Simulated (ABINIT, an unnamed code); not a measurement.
An input for ABINIT 10.8.3.22 (patched build) (CsI (Pm-3m)):

```
acell 3*1.0 Angstrom
rprim 
  4.566700000000 0.000000000000 0.000000000000
  0.000000000000 4.566700000000 0.000000000000
  0.000000000000 0.000000000000 4.566700000000
ntypat 2
znucl 55 53
natom 2
typat 1 2
xred 
  0.000000000000 0.000000000000 0.000000000000
  0.500000000000 0.500000000000 0.500000000000
pp_dirpath "pseudos"
pseudos "Cs.upf, I.upf"
ecut 31
ngkpt 4 4 4
nshiftk 1
shiftk 0.11 0.21 0.31
kptopt 3
chksymbreak 0
iscf -2
irdden 1
istwfk *1
nband 22
nbdbuf 4
tolwfr 1e-09
nstep 60
prtvol 0
indata_prefix "in"
outdata_prefix "out"
tmpdata_prefix "tmp"
```

```sh
abinit run.abi > log
```

Question: Estimate wall time and host memory on 1 MPI rank of Arm Neoverse V2, shared host.

It took 3.3 min; on shared hardware allow 98 s to 6.5 min. Peak host memory was 0.18 GiB.

[Paths, hosts, dates, memory and timing lines, banners, echoed tables and standing remarks are left out of the program output.]

[Logs are printed without paths, hosts, clocks, repeated set-up lines and the standing remarks that a program may print on its own settings, such as how far it seeks lower states.]

[Runs of the session that timed out or met a known fault of the program may be left out.]

[Hosts, paths, dates, database ids (printed as entryN), source tags and the programs' standing remarks are cut or masked in the printed files.]

[G0W0 gaps are taken among the corrected bands and points alone; a level outside them can change the order at an edge.]

[Where the unnamed code stands beside ABINIT at settings called matched, ABINIT's density can come from a denser mesh and the files from another edition; pairs whose starting gaps differed by over 0.03 eV were left out, so agreement reads better than it is.]
